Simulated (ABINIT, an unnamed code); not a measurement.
# InP (F-43m): G0W0 on several meshes in ABINIT, part 2 of 2

How does the mesh move the gap of InP (F-43m)?

ABINIT 10.8.3; PBE and many-body steps on it, plane waves. Known limits of the many-body steps: not at the basis limit; mesh may overstate the screening; no spin-orbit coupling; coarse k mesh.

So far. Step 4 (6×6×6): The gap on the mesh goes from 0.71 eV to 1.39 eV, a correction of +0.68 eV. Step 5 (Empty states on the mesh, 4×4×4 mesh, 205 bands): On this mesh the gap is 0.709 eV.

The database entry behind the starting cell differs from later determinations by our own check (0.1 to 0.3 % short, probably kX units), so it need not match the best structure at ambient conditions.

## (6) Screening, 4×4×4 mesh, 197 bands, screening to 212.2 eV

This step: RPA screening on PBE, plane waves, norm-conserving pseudopotentials.

Contents of run.abi:

```
acell 3*1.0 Angstrom
rprim 
  -0.000000000000 2.930500000000 2.930500000000
  2.930500000000 -0.000000000000 2.930500000000
  2.930500000000 2.930500000000 -0.000000000000
ntypat 2
znucl 49 15
natom 2
typat 1 2
xred 
  0.000000000000 0.000000000000 0.000000000000
  0.250000000000 0.250000000000 0.250000000000
pp_dirpath "pseudos"
pseudos "In.upf, P.upf"
ecut 33
ngkpt 4 4 4
nshiftk 1
shiftk 0 0 0
kptopt 1
chksymbreak 0
istwfk *1
occopt 1
irdwfk 1
optdriver 3
nband 197
ecuteps 7.8
inclvkb 2
awtr 1
symchi 1
indata_prefix "in"
outdata_prefix "out"
tmpdata_prefix "tmp"
```

On the command line:

```sh
$ OMP_NUM_THREADS=1 mpirun -n 4 abinit run.abi > log
```

Log:

```text
.Version 10.8.3 of ABINIT. v10.8.2 released Aug 2026.

 Symmetries : space group F-4 3 m (#216); Bravais cF (face-center cubic)
[... echo of the input left out ...]
== DATASET  1 ==================================================================
-   mpi_nproc: 4, omp_nthreads: 1 (-1 if OMP is not activated)

--- !DatasetInfo
iteration_state: {dtset: 1, }
dimensions: {natom: 2, nkpt: 8, mband: 197, nsppol: 1, nspinor: 1, nspden: 1, mpw: 3119, }
cutoff_energies: {ecut:  33.0, pawecutdg:  -1.0, }
electrons: {nelect:   2.60000000E+01, charge:   0.00000000E+00, occopt:   1.00000000E+00, tsmear:   1.00000000E-02, }

 SCREENING: Calculation of the susceptibility and dielectric matrices

 Based on a program developped by R.W. Godby, V. Olevano, G. Onida, and L. Reining.
 Incorporated in ABINIT by V. Olevano, G.-M. Rignanese, and M. Torrent.
.Using double precision arithmetic ; gwpc =  8

[... cell and pseudopotentials left out ...]
--------------------------------------------------------------------------------

 ==== K-mesh for the wavefunctions ====
 Number of points in the irreducible wedge :     8
[... list of points left out ...]
 Together with 24 symmetry operations and time-reversal symmetry
 yields    64 points in the full Brillouin Zone.

 ==== Q-mesh for the screening function ====
 Number of points in the irreducible wedge :     8
[... list of points left out ...]
 Together with 24 symmetry operations and time-reversal symmetry
 yields    64 points in the full Brillouin Zone.

 setmesh: FFT mesh size selected  =    30x   30x   30
          total number of points  =        27000

 vcoul_init : cutoff-mode = AUXILIARY_FUNCTION
 q-points for optical limit:   1
     1)      0.000010    0.000020    0.000030

- screening: taking advantage of time-reversal symmetry
- Maximum band index for partially occupied states nbvw = 13
- Remaining bands to be divided among processors   nbcw = 184
- Number of bands treated by each node ~46

 Number of electrons calculated from density =   26.0000; Expected =   26.0000
 average of density, n =  0.076546
 r_s =    1.4610
 omega_plasma =   26.6880 [eV]

 calculating chi0 at frequencies [eV] :
  1    0.000000E+00    0.000000E+00
  2    0.000000E+00    2.668802E+01

--------------------------------------------------------------------------------
  q-point number  1        q = ( 0.000000, 0.000000, 0.000000) [r.l.u.]
--------------------------------------------------------------------------------
[... chi0 elements left out ...]
 For q-point:  0.000010 0.000020 0.000030
  dielectric constant =  44.4655
  dielectric constant without local fields =  46.9392

  Average fulfillment of the sum rule on Im[epsilon] for q-point    1 :     79.40  [%]
[... wings left out ...]
  q-point number  2        q = ( 0.250000, 0.000000, 0.000000) [r.l.u.]
--------------------------------------------------------------------------------
[... chi0 elements left out ...]
  Average fulfillment of the sum rule on Im[epsilon] for q-point    2 :     88.36  [%]

 [... 6 further q-points ...]
```

This step gave:

| Item | Value |
| --- | --- |
| ε∞ with local fields, on this mesh, along the program's q direction | 44.47 |
| the same without local fields | 46.94 |
| plasma frequency | 26.69 eV |
| plane waves in the screening matrix | 339 |

## (7) 4×4×4

This step: G0W0 on PBE, plane waves, norm-conserving pseudopotentials.

run.abi: that of step 6 with these lines changed.

```diff
@@ -23,8 +23,15 @@
 irdwfk 1
-optdriver 3
+optdriver 4
 nband 197
+gwcalctyp 0
+ecutsigx 33
+symsigma 1
+nkptgw 1
+kptgw 
+  0.0000000000 0.0000000000 0.0000000000
+bdgw 
+  11 17
 ecuteps 7.8
-inclvkb 2
-awtr 1
-symchi 1
+irdscr 1
+ppmodel 1
 indata_prefix "in"
```

Log:

```text
.Version 10.8.3 of ABINIT. v10.8.2 released Aug 2026.

 Symmetries : space group F-4 3 m (#216); Bravais cF (face-center cubic)
[... echo of the input left out ...]
== DATASET  1 ==================================================================
-   mpi_nproc: 4, omp_nthreads: 1 (-1 if OMP is not activated)

--- !DatasetInfo
iteration_state: {dtset: 1, }
dimensions: {natom: 2, nkpt: 8, mband: 197, nsppol: 1, nspinor: 1, nspden: 1, mpw: 3119, }
cutoff_energies: {ecut:  33.0, pawecutdg:  -1.0, }
electrons: {nelect:   2.60000000E+01, charge:   0.00000000E+00, occopt:   1.00000000E+00, tsmear:   1.00000000E-02, }

 SIGMA: Calculation of the GW corrections

 Based on a program developped by R.W. Godby, V. Olevano, G. Onida, and L. Reining.
 Incorporated in ABINIT by V. Olevano, G.-M. Rignanese, and M. Torrent.
.Using double precision arithmetic ; gwpc =  8

[... cell and pseudopotentials left out ...]
--------------------------------------------------------------------------------

 ==== K-mesh for the wavefunctions ====
 Number of points in the irreducible wedge :     8
[... list of points left out ...]
 Together with 24 symmetry operations and time-reversal symmetry
 yields    64 points in the full Brillouin Zone.

 ==== Q-mesh for screening function ====
 Number of points in the irreducible wedge :     8
[... list of points left out ...]
 Together with 24 symmetry operations and time-reversal symmetry
 yields    64 points in the full Brillouin Zone.

 vcoul_init : cutoff-mode = AUXILIARY_FUNCTION
 q-points for optical limit:   1
     1)      0.000010    0.000020    0.000030
 setmesh: FFT mesh size selected  =    45x   45x   45
          total number of points  =        91125

 Number of electrons calculated from density =   26.0000; Expected =   26.0000
[...]
number of q-points in BZ                           64
 number of frequencies for dSigma/dE                 9
 frequency step for dSigma/dE [eV]                0.25
 number of omega for Sigma on real axis              0
 max omega for Sigma on real axis  [eV]           0.00
 zcut for avoiding poles [eV]                     0.10

 EPSILON^-1 parameters (SCR file):
 dimension of the eps^-1 matrix on file            339
 dimension of the eps^-1 matrix used               339
 number of plane-waves for wavefunctions          3119
 number of bands                                   197
 number of q-points in IBZ                           8
 number of frequencies                               2
 number of real frequencies                          1
 number of imag frequencies                          1

 matrix elements of self-energy operator (all in [eV])

 Perturbative Calculation

--- !SelfEnergy_ee
iteration_state: {dtset: 1, }
kpoint     : [   0.000,    0.000,    0.000, ]
spin       : 1
KS_gap     :    0.709
QP_gap     :    1.373
Delta_QP_KS:    0.663
data: !SigmaeeData |
     Band     E0 <VxcDFT>   SigX SigC(E0)      Z dSigC/dE  Sig(E)    E-E0       E
       11   4.964 -12.923 -14.819   1.040   0.776  -0.289 -13.587  -0.665   4.300
       12   4.964 -12.923 -14.819   1.040   0.776  -0.289 -13.587  -0.665   4.300
       13   4.964 -12.923 -14.819   1.040   0.776  -0.289 -13.587  -0.665   4.300
       14   5.673 -11.725  -7.716  -4.010   0.791  -0.265 -11.726  -0.001   5.672
       15   9.052 -10.790  -6.317  -4.351   0.795  -0.258 -10.693   0.097   9.149
       16   9.052 -10.790  -6.317  -4.351   0.795  -0.258 -10.693   0.097   9.149
       17   9.052 -10.790  -6.317  -4.351   0.795  -0.258 -10.693   0.097   9.149

== END DATASET(S) ==============================================================
================================================================================

 -outvars: echo values of variables after computation  --------
           etotal      0.0000000000E+00
            nband         197
             nkpt           8
          spgroup         216
 [... the other variables as echoed above ...]

 Calculation completed.
```

Numbers from this step:

| Item | Value |
| --- | --- |
| G0W0 gap on the points computed | 1.372 eV |
| starting gap on the mesh | 0.7091 eV |
| k of the valence top | 0, 0, 0 |
| k of the conduction bottom | 0, 0, 0 |
| Z at the valence top | 0.776 |
| Z at the conduction bottom | 0.791 |
| least direct G0W0 gap on the computed points | 1.372 eV |

Against G0W0 in ABINIT (6×6×6 mesh, 197 bands, screening to 212.2 eV, Godby-Needs plasmon pole), the gap moves by −0.020 eV.

## (8) Side by side

| run | mesh | bands | screening cutoff (eV) | DFT gap (eV) | gap on the mesh (eV) | direct (eV) | ε∞ used |
| --- | --- | --- | --- | --- | --- | --- | --- |
| 6×6×6 | 6×6×6 | 197 | 212.2 | 0.709 | 1.392 | 1.392 | 20.34 |
| 4×4×4 | 4×4×4 | 197 | 212.2 | 0.709 | 1.372 | 1.372 | 44.47 |

## (9) What came out

| Property | Result |
| --- | --- |
| 6×6×6 | 1.392 eV |
| 4×4×4 | 1.372 eV |
| known limits | not at the basis limit; mesh may overstate the screening; no spin-orbit coupling; coarse k mesh |

**Reading.** 4×4×4: −0.020 eV against 6×6×6. Bands and cutoff are finite, so the gap is not at the basis limit. The miss can reach some tenths of an eV and take either sign; the mesh is an error of its own. In the G0W0 runs levels were corrected at 1 k point alone, so a gap called «on the mesh» is the least over those, and an edge elsewhere would be missed. For the PBE start: The RPA ε∞ on this mesh reaches over 25; with a narrow direct gap a coarse mesh can overstate it, and the correction is then too small. The many-body steps are scalar-relativistic: spin-orbit coupling is not in them.

[Paths, hosts, dates, memory and timing lines, banners, echoed tables and standing remarks are left out of the program output.]

[Logs are printed without paths, hosts, clocks, repeated set-up lines and the standing remarks that a program may print on its own settings, such as how far it seeks lower states.]

[Runs of the session that timed out or met a known fault of the program may be left out.]

[Hosts, paths, dates, database ids (printed as entryN), source tags and the programs' standing remarks are cut or masked in the printed files.]

[G0W0 gaps are taken among the corrected bands and points alone; a level outside them can change the order at an edge.]

[Where the unnamed code stands beside ABINIT at settings called matched, ABINIT's density can come from a denser mesh and the files from another edition; pairs whose starting gaps differed by over 0.03 eV were left out, so agreement reads better than it is.]
